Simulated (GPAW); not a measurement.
## Optical response of SrPb2N2

Wanted: where SrPb2N2 starts to absorb, how strongly, and its refractive index.

Main program and level: GPAW 26.7.0; DFT, PBE, plane-wave PAW (GPAW data sets), scalar-relativistic, RPA, optical limit.

### Step 1. Starting point

It takes space group P-3m1 (No. 164, trigonal). Conventional cell: a = 3.582 Å, b = 3.582 Å, c = 9.485 Å, α = 90.00°, β = 90.00°, γ = 120.00°. Pb has 3 N at 2.43 Å nearest. Nearest to Sr lie 6 N at 2.64 Å. N has 3 Pb at 2.43 Å and 3 Sr at 2.64 Å nearest. Farther neighbours and most contacts between anions are not listed.

Coordinates:

```cif
data_structure
_symmetry_space_group_name_H-M 'P-3m1'
_symmetry_Int_Tables_number 164
_cell_length_a 3.5824
_cell_length_b 3.5824
_cell_length_c 9.4850
_cell_angle_alpha 90.000
_cell_angle_beta 90.000
_cell_angle_gamma 120.000
_cell_volume 105.42
loop_
_atom_site_label
_atom_site_type_symbol
_atom_site_symmetry_multiplicity
_atom_site_Wyckoff_symbol
_atom_site_fract_x
_atom_site_fract_y
_atom_site_fract_z
_atom_site_occupancy
Pb1 Pb 2 d 0.33333 0.66667 0.80614 1
Sr1 Sr 1 b 0.00000 0.00000 0.50000 1
N1 N 2 d 0.33333 0.66667 0.32767 1
```

### Step 2. Ground state

The self-consistent density comes first; it also tells whether there is a gap, which decides the occupations and the need for a Drude term.

This step: DFT, PBE, plane-wave PAW (GPAW data sets), scalar-relativistic, ground state (GPAW 26.7.0).

gs.py reads:

```python
from ase import Atoms
from ase.dft.bandgap import bandgap
from gpaw import GPAW, PW, FermiDirac

atoms = Atoms(['Pb', 'Pb', 'Sr', 'N', 'N'],
              cell=[[3.582427951592, 0.000000000000, 0.000000000000],
                    [-1.791213975796, 3.102473613306, 0.000000000000],
                    [0.000000000000, 0.000000000000, 9.484962501700]],
              scaled_positions=[[0.333333333333, 0.666666666667, 0.806135130000],
                                [0.666666666667, 0.333333333333, 0.193864870000],
                                [0.000000000000, 0.000000000000, 0.500000000000],
                                [0.333333333333, 0.666666666667, 0.327671270000],
                                [0.666666666667, 0.333333333333, 0.672328730000]],
              pbc=[True, True, True])
atoms.calc = GPAW(mode=PW(450), xc='PBE', kpts={'size': (7, 7, 3), 'gamma': True},
                  occupations=FermiDirac(0.05), maxiter=150, txt='gs.txt')
print('energy (eV)', atoms.get_potential_energy())
print('Fermi level (eV)', atoms.calc.get_fermi_level())
print('valence electrons', atoms.calc.get_number_of_electrons())
print('gap (eV)', bandgap(atoms.calc, output=None)[0])
print('direct gap (eV)', bandgap(atoms.calc, direct=True, output=None)[0])
atoms.calc.write('gs.gpw')
```

Run with:

```
OMP_NUM_THREADS=1 python gs.py
```

Numbers of over 12 decimals in the logs are rounded to 6 here.

What it wrote:

```text
__  _  _
 | _ |_)|_||  |
 |__||  | ||/\| - 26.7.0

Versions:
  Python: 3.12.14
  ASE:    3.29.0
  Numpy:  2.5.5
  Scipy:  1.18.1
  Libxc:  7.0.0

Input parameters:
  mode=PW(ecut=450.000000),
  kpts=MonkhorstPack(size=(7, 7, 3), gamma=True),
  maxiter=150,
  occupations=Occupations(name='fermi-dirac', width=0.05, fixmagmom=False),
  xc=XC(name='PBE')

Diagonalizing LCAO Hamiltonian
Converting LCAO to pw mode

         Pb

            N

       SrN

            Pb

Atoms  # Å, Bohr magnetons
|   | symbol |         x |        y |        z |    initial magnetic moments |
| 0 |     Pb | -0.000000 | 2.068316 | 7.646161 | ( 0.0000,  0.0000,  0.0000) |
| 1 |     Pb |  1.791214 | 1.034158 | 1.838801 | ( 0.0000,  0.0000,  0.0000) |
| 2 |     Sr |  0.000000 | 0.000000 | 4.742481 | ( 0.0000,  0.0000,  0.0000) |
| 3 |      N | -0.000000 | 2.068316 | 3.107950 | ( 0.0000,  0.0000,  0.0000) |
| 4 |      N |  1.791214 | 1.034158 | 6.377013 | ( 0.0000,  0.0000,  0.0000) |

Unit cell  # Å
| periodic |         x |        y |        z |  lengths |     angles |
|      yes |  3.582428 | 0.000000 | 0.000000 | 3.582428 |  90.000000 |
|      yes | -1.791214 | 3.102474 | 0.000000 | 3.582428 |  90.000000 |
|      yes |  0.000000 | 0.000000 | 9.484963 | 9.484963 | 120.000000 |

Number of symmetries: 12
Symmetry operations  # r_c * U_cc + t_c -> r_c
|    | kind |            matrix            |
|  0 |  σ   |  1, 1, 0,  0,-1, 0,  0, 0, 1 |
|  1 |  S6  |  1, 1, 0, -1, 0, 0,  0, 0,-1 |
|  2 |  E   |  1, 0, 0,  0, 1, 0,  0, 0, 1 |
|  3 |  C2  |  1, 0, 0, -1,-1, 0,  0, 0,-1 |
|  4 |  C2  |  0, 1, 0,  1, 0, 0,  0, 0,-1 |
|  5 |  C3  |  0, 1, 0, -1,-1, 0,  0, 0, 1 |
|  6 |  S6  |  0,-1, 0,  1, 1, 0,  0, 0,-1 |
|  7 |  σ   |  0,-1, 0, -1, 0, 0,  0, 0, 1 |
|  8 |  σ   | -1, 0, 0,  1, 1, 0,  0, 0, 1 |
|  9 |  i   | -1, 0, 0,  0,-1, 0,  0, 0,-1 |
| 10 |  C3  | -1,-1, 0,  1, 0, 0,  0, 0, 1 |
| 11 |  C2  | -1,-1, 0,  0, 1, 0,  0, 0,-1 |

BZ-sampling:
  Number of BZ points: 147
  Number of IBZ points: 20

  Monkhorst-Pack size: [7, 7, 3]
  Monkhorst-Pack shift: [0, 0, 0]

K-points  # in reciprocal-cell coordinates
|     |                                coordinates |     weight |
|   0 | (  0.00000000,   0.00000000,   0.00000000) | 0.00680272 |
|   1 | (  0.00000000,   0.00000000,   0.33333333) | 0.01360544 |
|   2 | (  0.14285714,   0.00000000,  -0.33333333) | 0.04081633 |
|   3 | (  0.14285714,   0.00000000,   0.00000000) | 0.04081633 |
|   4 | (  0.14285714,   0.00000000,   0.33333333) | 0.04081633 |
|   5 | (  0.28571429,  -0.14285714,   0.00000000) | 0.04081633 |
|   6 | (  0.28571429,  -0.14285714,   0.33333333) | 0.08163265 |
|   7 | (  0.28571429,   0.00000000,  -0.33333333) | 0.04081633 |
|   8 | (  0.28571429,   0.00000000,   0.00000000) | 0.04081633 |
|   9 | (  0.28571429,   0.00000000,   0.33333333) | 0.04081633 |
| ... |                                            |            |
|  19 | (  0.42857143,   0.42857143,   0.33333333) | 0.08163265 |

Plane wave coefficients: 2303
Cutoff: 450.000000 eV

Spin-components: 1 (collinear spins)
Bands:           31
Projectors:      27
Spin-degeneracy: 2
Datatype:        complex128

Parallelization:
  kpt:    1
  domain: 1
  band:   1

Density:
  Valence electrons: 48.0
  Components: 1
  Grid points: [18 18 48]
  Charge: 0.0  # |e|

Potential:
  Grid points: [18 18 48]

species:
  Pb:
    name:    Lead
    id:
    Z:       82.0
    valence: 14
    core:    68
    charge:  0.0  # [|e|]
    compensation charges:
      type: gauss
      rc: 0.38  # [Å]
      lmax: 2
    cutoffs:
      filter: 2.36  # [Å]
      core: 2.43  # [Å]
    projectors
    | kind |    occ | energy [eV] | rcut [Å] |
    |   6s |  2.000 |     -11.969 |    1.259 |
    |   6p |  2.000 |      -3.506 |    1.275 |
    |   5d | 10.000 |     -21.211 |    1.217 |
    |    s |        |      15.243 |    1.259 |
    |    p |        |      23.705 |    1.275 |
    |    d |        |       6.001 |    1.217 |

    Using partial waves for Pb as LCAO basis

  Sr:
    name:    Strontium
    id:
    Z:       38.0
    valence: 10
    core:    28
    charge:  0.0  # [|e|]
    compensation charges:
      type: gauss
      rc: 0.40  # [Å]
      lmax: 2
    cutoffs:
      filter: 2.39  # [Å]
      core: 1.85  # [Å]
    projectors
    | kind |    occ | energy [eV] | rcut [Å] |
    |   4s |  2.000 |     -40.883 |    1.291 |
    |   5s |  2.000 |      -3.525 |    1.291 |
    |   4p |  6.000 |     -22.826 |    1.291 |
    |    p |        |       4.386 |    1.291 |
    |    d |        |       0.000 |    1.254 |

    Using partial waves for Sr as LCAO basis

  N:
    name:    Nitrogen
    id:
    Z:       7.0
    valence: 5
    core:    2
    charge:  0.0  # [|e|]
    compensation charges:
      type: gauss
      rc: 0.18  # [Å]
      lmax: 2
    cutoffs:
      filter: 1.11  # [Å]
      core: 0.96  # [Å]
    projectors
    | kind |    occ | energy [eV] | rcut [Å] |
    |   2s |  2.000 |     -18.583 |    0.603 |
    |   2p |  3.000 |      -7.089 |    0.529 |
    |    s |        |       8.629 |    0.603 |
    |    p |        |      20.123 |    0.529 |
    |    d |        |       0.000 |    0.577 |

    Using partial waves for N as LCAO basis

Reference energy: -1224009.139745  # eV

eigensolver:
  PPCG
  Converge bands: occupied
  niter=2

density mixing:
  MSR1-Mixer
  Pratt-step length: 0.05
  Maximum mixing coefficient: 0.75
  Old densities: 10
  SVD Regularization: 0.005
  Good broyden scale: 1.0
  Trust region scale: 1.0
  Backstep threshold: 4.0
  History deletion threshold: 6.0
  Fourier metric: weight=20.0, sigma=0.015

occupation numbers:
  Fermi-Dirac:
    width: 0.0500  # eV

poisson solver:
  ecut: 3600.000000  # eV

xc functional:
  name: PBE with 2 nearest neighbor stencil

convergence criteria:
- Maximum [total energy] change in last 3 cyles: 0.0005 eV / valence electron
- Maximum integral of absolute [dens]ity change: 0.0001 electrons / valence electron
- Maximum integral of absolute [eigenst]ate change: 4e-08 eV^2 / valence electron
maximum number of iterations: 150

SCF iterations
|iter     |      energy | eigst |  dens |
|iter:   1||  -29.445254 | +0.34 |       |
|iter:   2||  -27.357415 | -0.89 | -0.95 |
|iter:   3||  -24.752007 | -0.46 | -1.03 |
|iter:   4||  -24.635375 | -1.42 | -1.47 |
|iter:   5||  -24.583360 | -2.07 | -1.62 |
|iter:   6||  -24.575025 | -2.74 | -2.01 |
|iter:   7||  -24.575589c| -3.83 | -2.69 |
|iter:   8||  -24.575695c| -5.02 | -3.14 |
|iter:   9||  -24.575699c| -6.00 | -3.70 |
|iter:  10||  -24.575700c| -6.81 | -4.29c|
|iter:  11||  -24.575700c| -7.69c| -4.90c|

Converged in 11 steps
SCF loop duration: 18.941 s (1.722 s/step)
Energy contributions relative to reference atoms: (reference = -1224009.139745)

Energy contributions:
  Kinetic:          31.548329
  Coulomb:         -26.242883
  Zero:             -0.503970
  External:          0.000000
  Xc:              -29.377047
  Entropy:          -0.000257
  Spinorbit:         0.000000
  ----------------------------
  Free energy:     -24.575829
  Extrapolated:    -24.575700

dipole moment: (-7.021936, -12.162350, 0.000016)  # |e|*Ang

Fermi level: 6.876
Eigenvalues  # (at kpt = [0.000, 0.000, 0.000])
| band index |      eig [eV] | occ [0-2] |
|          0 |       -27.185 |     2.000 |
|        ... |               |           |
|         16 |        -1.218 |     2.000 |
|         17 |        -0.274 |     2.000 |
|         18 |         4.604 |     2.000 |
|         19 |         5.306 |     2.000 |
|         20 |         5.306 |     2.000 |
|         21 |         5.825 |     2.000 |
|         22 |         5.825 |     2.000 |
|         23 |         6.722 |     1.912 |
|         24 |         7.028 |     0.091 |
|         25 |         9.536 |     0.000 |
|         26 |        10.853 |     0.000 |
|         27 |        11.994 |     0.000 |
|         28 |        11.994 |     0.000 |
|         29 |        12.885 |     0.000 |
|         30 |        13.627 |     0.000 |

Gap: 0.306 eV
Transition (v -> c):
  (s=0, k=0, n=23, [0.00, 0.00, 0.00]) -> (s=0, k=0, n=24, [0.00, 0.00, 0.00])
No difference between direct/indirect transitions

--- standard output ---
energy (eV) -24.575700
Fermi level (eV) 6.876019
valence electrons 48.0
gap (eV) 0.305947
direct gap (eV) 0.305947
```

Elapsed: 22 s, on 1 thread of Intel Xeon Platinum 8488C (Sapphire Rapids), shared host; peak memory 0.19 GiB.

This step gave:

```
energy                 : -24.58 eV
Fermi energy           : 6.876 eV
gap on the k-mesh      : 0.3059 eV
direct gap on the mesh : 0.3059 eV
electrons              : 48
```

There is a gap, 0.31 eV on this mesh (points off the mesh can give less), so no carriers' term is needed.

### Step 3. Bands for the response

The response needs many more empty bands than the density does.

This step: DFT, PBE, plane-wave PAW (GPAW data sets), scalar-relativistic, bands at fixed density (GPAW 26.7.0).

nscf.py reads:

```python
from ase.dft.bandgap import bandgap
from gpaw import GPAW, FermiDirac

calc = GPAW('gs.gpw').fixed_density(kpts={'size': (12, 12, 6), 'gamma': True}, nbands=65, convergence={'bands': 59},
                                    occupations=FermiDirac(0.001), txt='nscf.txt')
print('gap (eV)', bandgap(calc, output=None)[0])
print('direct gap (eV)', bandgap(calc, direct=True, output=None)[0])
print('top band over the Fermi level (eV)', min(calc.get_eigenvalues(kpt=k)[58] for k in range(len(calc.get_ibz_k_points()))) - calc.get_fermi_level())
calc.write('full.gpw', mode='all')
```

Run with:

```
OMP_NUM_THREADS=1 python nscf.py
```

What it wrote:

```text
Diagonalizing LCAO Hamiltonian
Converting LCAO to pw mode
convergence criteria:
- Maximum integral of absolute [eigenst]ate change: 4e-08 eV^2 / valence electron
maximum number of iterations: 150

SCF iterations
|iter     |      energy | eigst |  dens |
|iter:   1||             | +3.23 |       |
|iter:   2||             | +2.07 |       |
|iter:   3||             | +1.06 |       |
|iter:   4||             | +0.02 |       |
|iter:   5||             | -0.67 |       |
|iter:   6||             | -1.42 |       |
|iter:   7||             | -2.03 |       |
|iter:   8||             | -2.75 |       |
|iter:   9||             | -3.35 |       |
|iter:  10||             | -4.05 |       |
|iter:  11||             | -4.65 |       |
|iter:  12||             | -5.34 |       |
|iter:  13||             | -5.95 |       |
|iter:  14||             | -6.59 |       |
|iter:  15||             | -7.10 |       |
|iter:  16||             | -7.58c|       |
SCF steps: 16
  __  _  _
 | _ |_)|_||  |
 |__||  | ||/\| - 26.7.0

Versions:
  Python: 3.12.14
  ASE:    3.29.0
  Numpy:  2.5.5
  Scipy:  1.18.1
  Libxc:  7.0.0

Input parameters:
  mode=PW(ecut=450.000000),
  convergence={'bands': 59},
  gpts=array([18, 18, 48]),
  kpts=MonkhorstPack(size=(12, 12, 6), gamma=True),
  maxiter=150,
  nbands=65,
  occupations=Occupations(name='fermi-dirac', width=0.001, fixmagmom=False),
  parallel={},
  xc=XC(name='PBE')

--- standard output ---
gap (eV) 0.305947
direct gap (eV) 0.305947
top band over the Fermi level (eV) 21.083535
```

Run time: 4.4 min. Hardware: 1 thread; peak memory 0.47 GiB.

[end of part 1 of 2]

[Machine, clock and banner lines and Python warnings are left out of the logs.]

[Logs are printed without paths, hosts, clocks, repeated set-up lines and the standing remarks that a program may print on its own settings, such as how far it seeks lower states.]

[Hosts, paths, dates, database ids (printed as entryN), source tags and the programs' standing remarks are cut or masked in the printed files.]
